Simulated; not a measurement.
# Bands by layer and vacuum level of monolayer Gd2CCl2, part 2 of 5

How far below the vacuum do the levels of monolayer Gd2CCl2 lie, and where along the normal do they sit?

DFT, PBEsol+U, plane-wave PAW, default files, scalar-relativistic (the session's first sound run).

So far: The starting structure; The crystal that the slab is cut from; Relaxing the atoms.

## (4) Layer-resolved bands, DOS and potential

The main run: bands along the zone's path, the projected DOS and the planar potential.

input.yaml

```yaml
crystal:
  lattice:
    - [3.6948951391, 0.0, 0.0]
    - [-1.8474475696, 3.1998730548, 0.0]
    - [0.0, 0.0, 21.32448798]
  atoms:
    - { symbol: Cl, position: [0.3333333333, 0.6666666667, 0.6458466268] }
    - { symbol: Gd, position: [0.6666666667, 0.3333333333, 0.5639716612], spin: 7.0 }
    - { symbol: C, position: [0.0, 0.0, 0.5] }
    - { symbol: Gd, position: [0.3333333333, 0.6666666667, 0.4360283388], spin: 7.0 }
    - { symbol: Cl, position: [0.6666666667, 0.3333333333, 0.3541533732] }
magnetization:
  spin_polarized: true
kpoints:
  mp_grid: { grid: [12, 12, 1] }
scf:
  occupations: { method: fermi_dirac, width: 0.02 }
  n_extra_bands: 8
hamiltonian:
  xc: pbesol
  pseudopotentials: { kind: paw }
  hubbard: [{ species: Gd, l: f, u_eff: 6 }]
output:
  forces: true
  write_potential: true
  volumetric_format: []
  efg: { contact_densities: true }
  dos:
    projected: true
    de: 0.05
    e_range: [-30, 12]
    method: { smearing: { sigma: 0.12, scheme: gaussian } }
  eigenstates:
    kpoints:
      - [0.33333333, 0.33333333, 0.0]
      - [0.31666667, 0.31666667, 0.0]
      - [0.3, 0.3, 0.0]
      - [0.28333333, 0.28333333, 0.0]
      - [0.26666667, 0.26666667, 0.0]
      - [0.25, 0.25, 0.0]
      # [... 40 more points ...]
      - [0.36666667, 0.26666667, 0.0]
      - [0.35, 0.3, 0.0]
    e_range: [-8.0, 6.0]
    unfold:
      supercell_matrix: [[1, 0, 0], [0, 1, 0], [0, 0, 1]]
      layers:
        axis: 3
        edges: [0.166576, 0.442376, 0.442476, 0.557524, 0.557624, 0.833424]
```

The run is started by

```
$ dft run input.yaml --threads 4 --pin off --max-ram 12288MiB --backend cpu --events-out ev --progress --plain --runs-dir out
```

Numbers of over 12 decimals in the logs are rounded to 6 here.

Log:

```text
[...]
Gd: output.efg is read without spin–orbit coupling, which moves field gradients at and beside such atoms by some per cent and up to a factor of two; PAW files take it under magnetization.noncollinear and magnetization.spin_orbit
[...]
Crystal: 5 atoms, lattice volume = 252.124 Å³
Basis set: ecut = 420 eV, 4955 PW (Γ), exchange–correlation on 50×50×288 points (8 copies of the dense FFT grid, shifted against one another)
Bands: 35, of which v1, the nominal top of the filled ones, is band 27 counted from 1 (26 counted from 0)
Symmetry: 12 space group operations
[...]
k-points: 19 of 144
[...]
Starting moments: Σ|m| = 14 μB on 2 of 5 sites
[...]
SCF iter   1: F=—  HF=-20833.473106 eV  |F-HF|=—  |Δ(HF+E_count)|=         —  Δρ=4.33e-2 (↑2.69e-2 ↓4.33e-2)  dr2=2.23e1  dr2_m=6.93e-1  M=14.000 μB ∫|m|=14.297 μB  β_m=0.30  ethr=3.10e-3  ⟨swp⟩=7.9  Hψ=6907  notcnv=0
[...]
SCF iter  11: F=-20831.335256 eV  HF=-20831.335256 eV  |F-HF|=2.60e-9  |Δ(HF+E_count)|=   7.82e-8  Δρ=1.88e-6 (↑1.88e-6 ↓1.66e-6)  dr2=9.27e-9  dr2_m=5.06e-9  M=14.000 μB ∫|m|=14.458 μB  ethr=1.31e-10  ⟨swp⟩=14.1  Hψ=12964  notcnv=0
SCF 1 converged in 11 iterations: F = -20831.335256 eV  dr2 = 9.27e-9
[...]
NSCF: frozen V_eff on 48 k-points
SCF converged after 11 iterations
Magnetization: 14.0000 μB (34.0000 up, 20.0000 down)
Absolute magnetization: 14.4576 μB (∫|ρ↑−ρ↓|, with the PAW one-centre terms)
[...]
Per-site moments (μB) at R_I (Å): [(-0.022863, 1.137114), (6.937485, 1.044504), (-0.168211, 1.044504), (6.937485, 1.044504), (-0.022863, 1.137114)]
Free energy (F): -20831.335256 eV
[...]
Internal energy: -20831.335255 eV  (E = F + TS)
E sigma→0 (E₀):  -20831.335255 eV
Entropy (-TS):   -0.000001 eV (-0.000 meV/atom)
Fermi energy:    0.819975 eV
[...]
--- Forces (eV/Å), atoms counted from 1 ---
  atom   1  Cl     0.00000000     0.00000000     0.05057580
  atom   2  Gd     0.00000000    -0.00000000     0.09095489
  atom   3  C     -0.00000000     0.00000000     0.00000000
  atom   4  Gd     0.00000000     0.00000000    -0.09095489
  atom   5  Cl    -0.00000000    -0.00000000    -0.05057580
  max |Σ_I F_I| component: 2.78e-17 eV/Å
--- PAW observables at the nuclei: V_zz in 10²¹ V/m², potentials from the cell's mean, atoms counted from 1 ---
  atom   1  Cl V_zz =    +0.589427   η = 0.0000   by run symmetry: allowed
            electrostatic potential = -1769.695278 V   contact ρ = 24017.596437 e/Å³   contact ρ_s (e/Å³): all electrons -0.108624, valence -0.120237
  atom   2  Gd V_zz =    +0.891321   η = 0.0000   by run symmetry: allowed
[...]
atom   3  C  V_zz =    +0.041862   η = 0.0000   by run symmetry: allowed
[...]
atom   4  Gd V_zz =    +0.891321   η = 0.0000   by run symmetry: allowed
[...]
atom   5  Cl V_zz =    +0.589427   η = 0.0000   by run symmetry: allowed
[...]
--- Band table (eV; the first three rows and the last of 38) ---
  k-point 0 ↑: bands = [... 23 lower, -5.8669, -5.8617, -3.8243, -2.9352, -2.3915, -2.3915, -2.2073, -2.2073, ... 4 higher]
  k-point 1 ↑: bands = [... 23 lower, -5.8720, -5.8691, -3.7387, -3.0693, -2.3918, -2.3811, -2.3568, -2.2297, ... 4 higher]
  k-point 2 ↑: bands = [... 23 lower, -5.8781, -5.8509, -3.5325, -3.2466, -2.7681, -2.5014, -2.4053, -2.2947, ... 4 higher]
  k-point 18 ↓: bands = [... 23 lower, 5.0327, 5.0736, 5.0736, 5.1851, 5.2433, 5.2433, 5.3209, 5.3209, ... 4 higher]
Occupation matrices written to <dir>
```

The job ended after 14 s (4 threads of Intel Xeon Platinum 8488C (Sapphire Rapids), shared host; peak memory 1.2 GiB).

The column dr2 measures how far the density is from self-consistency, as an energy; F and HF (Harris–Foulkes) agree once it is small.

Numbers from this step:

- free energy: -20831.3353 eV
- Fermi energy: 0.8200 eV
- gap by band count: 0.3749 eV
- absolute magnetization: 14.46 μB
- site moments: -0.02286, 6.937, -0.1682, 6.937, -0.02286 μB
- zero of energy: Fermi level
- share of occupied states in no projected shell: 0.002 of the occupied states in the window
- DOS at the Fermi level: 0.0768 states/eV/cell

A(k,E), total, spin up over k along the path and E. Zero: Fermi level.

Ten even steps from '_' (0.2 eV⁻¹) to '@' (22.1 eV⁻¹), each cell a mean:
```
______________________......________________________________
__________________......____....______________......________
______............______________..__________________..______
......____......__________________......________________....
____________________________________________________________
____________________________________________________________
____________________________________________________________
____________________________________________________________
__________________......::......____________________________
__________......::::::::::::::::::................__________
....::::::..__....______________......__..........::::::....
::::::....::::::....__________......::..................::::
::..........____..______________..........______________..::
__________________________________________..............____
____________________________________________________________
____________________________________________________________
____________________________________________________________
____________________________________________________________
++++++======================================++++++++++++++++
@@@@@@@@@@@@@@@@@@@@@@@@@@@@@@@@@@@@@@@@@@@@@@@@@@@@@@@@@@@@
__________..............................____________________
____________________________________________________________
```
Columns: k along the path (Å⁻¹) from 0 to 2.68; rows upwards: E (eV) from -7.7 to 0.045.

A(k,E), total, spin dn over k along the path and E. Zero: Fermi level.

Ten even steps from '_' (0.0 eV⁻¹) to '@' (6.9 eV⁻¹), each cell a mean:
```
______________________......__________....::::::::..________
------------------==++++++++++==----------========++==------
====----====++====--....__....::--====--::..______..::----==
::--------::::::::--::::::::::----::::::::::::::::::::----::
______________________......________________........________
____________________________________________________________
____________________________________________________________
____________________________________________________________
______________....::--==++++--::::....______________________
______..::==++++**%%@@%%##%%@@@@##**++++++++======--....____
****%%@@%%++--==++--..........::==++----==++****##@@@@%%****
####++--==**@@##==--------------==**%%**==--::::::::::++####
##**++++++++--::------::::::------::--++++::........::==**##
..........____________......____________::============--....
____________________________________________........________
____________________________________________________________
____________________________________________________________
____________________________________________________________
____________________________________________________________
____________________________________________________________
____________________________________________________________
::::::::::....________________________..::::::::::::::::::::
```
Columns: k along the path (Å⁻¹) from 0 to 2.68; rows upwards: E (eV) from -7.7 to 0.045.

A(k,E), top over k along the path and E. Zero: Fermi level.

Ten even steps from '_' (0.1 eV⁻¹) to '@' (7.7 eV⁻¹), each cell a mean:
```
____________________________________________________________
________________________________________________....________
________........____________________________________________
__________________......__........__________________________
____________________________________________________________
____________________________________________________________
____________________________________________________________
____________________________________________________________
______________....::--==++==--::......______________________
________..--==++++####******####**++============--::..______
++++**##**==::--==::..........::----::::--==++++++##%%**++++
****++--==**##**--::::......::::--++**++----::::::::::==****
**++====++==::::::::::......::::::::::====::..........--++**
..........____________........__________::--------====--....
____________________________________________........________
____________________________________________________________
____________________________________________________________
____________________________________________________________
============================================++++++++========
@@@@@@@@@@@@@@@@@@@@@@@@@@@@@@@@@@@@@@@@@@@@@@@@@@@@@@@@@@@@
______________......................________________________
____________________________________________________________
```
Columns: k along the path (Å⁻¹) from 0 to 2.68; rows upwards: E (eV) from -7.7 to 0.045.

A(k,E), middle over k along the path and E. Zero: Fermi level.

Ten even steps from '_' (0.1 eV⁻¹) to '@' (6.8 eV⁻¹), each cell a mean:
```
__________________....------::........::::--====::..________
------------====++**##******##++==========++++++##**++====--
====++****##****++==::..__....--++++++==--::......::========
****++==========------::::::------======--::::....::--==****
..........____________......____________..::::----::::::....
____________________________________________________________
____________________________________________________________
____________________________________________________________
____________________________________________________________
____________________________________________________________
____________________________________________________________
____________..______________________________________________
____________________________________________________________
____________________________________________________________
____________________________________________________________
____________________________________________________________
____________________________________________________________
____________________________________________________________
++++++++++================================++++++++++++++++++
@@@@@@@@@@@@@@@@@@@@@@@@@@@@@@@@@@@@@@@@@@@@@@@@@@@@@@@@@@@@
............................................................
--------::::..________________________..::::----------------
```
Columns: k along the path (Å⁻¹) from 0 to 2.68; rows upwards: E (eV) from -7.7 to 0.045.

Peaks of A(k,E) at the labelled points: for each region the eleven nearest the zero at most, each over 6 % of that point's highest, and the highest may be left out; weight and spread sum the levels within three half widths or 0.3 eV, so near peaks share levels. Peaks of the spectral function, the first 40 of 55 rows:

```tsv
point	weight on	E (eV)	A (1/eV)	weight near the peak	rms spread of levels (eV)
K	total	-7.6	4.478	2	0.099
K	total	-6.76	37.58	14	0.07
K	total	-4.34	14.74	8	0.117
K	total	-4.14	14.68	8	0.117
K	total	-3.72	13.14	4	0.024
K	total	-1.22	7.253	4	0.143
K	total	-0.94	7.415	4	0.143
K	total	-0.52	5.06	2	0.064
K	top	-6.76	13.04	4.838	0.066
K	top	-4.34	7.046	3.83	0.117
K	top	-4.14	7.006	3.83	0.117
K	top	-3.72	6.282	1.918	0.024
K	middle	-7.6	3.544	1.712	0.099
K	middle	-6.76	11.38	4.285	0.077
K	middle	-1.22	5.727	3.222	0.143
K	middle	-0.94	5.941	3.222	0.143
K	middle	-0.52	3.5	1.386	0.064
K	middle	-0.44	3.463	1.386	0.064
Γ	total	-3.9	4.784	2	0.08
Γ	total	-3.76	4.927	2	0.08
Γ	total	-3.18	17.66	8	0.076
Γ	total	-1.24	5.692	2	0.041
Γ	total	-0.36	8.284	4	0.084
Γ	total	-0.22	8.259	4	0.084
Γ	top	-4.56	2.156	0.856	0.06
Γ	top	-3.9	2.199	0.918	0.08
Γ	top	-3.76	2.238	0.918	0.08
Γ	top	-3.18	8.255	3.787	0.075
Γ	top	-1.24	1.321	0.459	0.041
Γ	top	-0.22	1.187	0.505	0.082
Γ	middle	-6.78	10.55	4.237	0.057
Γ	middle	-4.62	0.746	0.288	0.06
Γ	middle	-3.2	1.175	0.426	0.069
Γ	middle	-1.26	3.056	1.079	0.041
Γ	middle	-0.36	6.346	2.989	0.084
Γ	middle	-0.22	5.88	2.989	0.084
M	total	-4.66	6.888	3	0.106
M	total	-3.68	9.799	6	0.159
M	total	-3.44	11.26	6	0.129
M	total	-1.5	4.061	2	0.099
```

The DOS has structure finer than the step of the table below, so its rows give means over 1 eV, whole bins alone (the curve runs from -23.8 to -0.175 eV). Peaks (eV: height): total -21.4: 11.4, -15.2: 13.1, -6.8: 53.8, -3.8: 11.7; Gd 4f -6.8: 53.3; Cl 3p -4.5: 5.2, -3.8: 9.88, -3.4: 7.33; Gd 5d -15.2: 0.848, -7.8: 0.898, -3.8: 1.05, -0.5: 2.31; C 2p -0.5: 3.81.

* holds the states left over by the projection beside any projected weight of its own. Table of DOS by E, zero at the Fermi level; means over each step; 7 of 10 lines; values in states/eV/cell:

```tsv
E (eV)	total	Gd 4f	Cl 3p	Gd 5d	C 2p	C 2s	Gd 6s
-23	0	0	0	0	0	0	0
-22	3.25	3.5e-4	0.0206	0.0322	0.0353	0.0169	0.0191
-21	2.75	2.8e-4	0.0120	0.0130	0.0119	5.1e-4	0.00647
-20	2.13	1.5e-4	0.0208	0.0327	0.0330	0.0249	0.0213
-19	3.87	3.4e-4	0.0255	0.0302	0.0296	0.00245	0.0175
-18	0	0	0	0	0	0	0
-17	0	0	0	0	0	0	0
-16	0.0827	1.4e-4	7.2e-5	0.00196	3.3e-5	0	0.00830
-15	3.92	0.00628	0.00256	0.235	0.00114	1.2e-4	0.132
-14	0	0	0	0	0	0	0
-13	0	0	0	0	0	0	0
-12	0	0	0	0	0	0	0
-11	0	0	0	0	0	0	0
-10	0	0	0	0	0	0	0
-9	8.4e-4	9.0e-5	1.1e-5	3.2e-5	0	4.3e-4	2.3e-4
-8	1.95	0.167	0.0156	0.395	0.00171	1.08	0.201
-7	13.7	13.4	0.0671	0.0543	0.00997	0.0910	0.0257
-6	0.348	0.310	0.00329	0.0110	1.9e-4	0.0181	0.00314
-5	1.46	0.00899	1.15	0.189	0.0233	0.00506	0.0689
-4	7.50	0.0542	6.22	0.741	0.0948	0.0556	0.177
-3	3.03	0.0245	2.65	0.279	0.0192	0.0241	0.0119
-2	0.102	3.4e-4	0.0188	0.0271	0.0462	4.6e-5	0.00540
-1	4.31	0.0414	0.412	1.39	2.17	0.00141	0.146
```

(Continued in part 3 of 5.)

[Logs are printed without paths, hosts, clocks, repeated set-up lines and the standing remarks that a program may print on its own settings, such as how far it seeks lower states.]

[Hosts, paths, dates, database ids (printed as entryN), source tags and the programs' standing remarks are cut or masked in the printed files.]

[Maps of the electrostatic potential energy from the program leave out the sawtooth potential of an applied field or a dipole correction, so their vacuum need not be flat; work functions include it.]
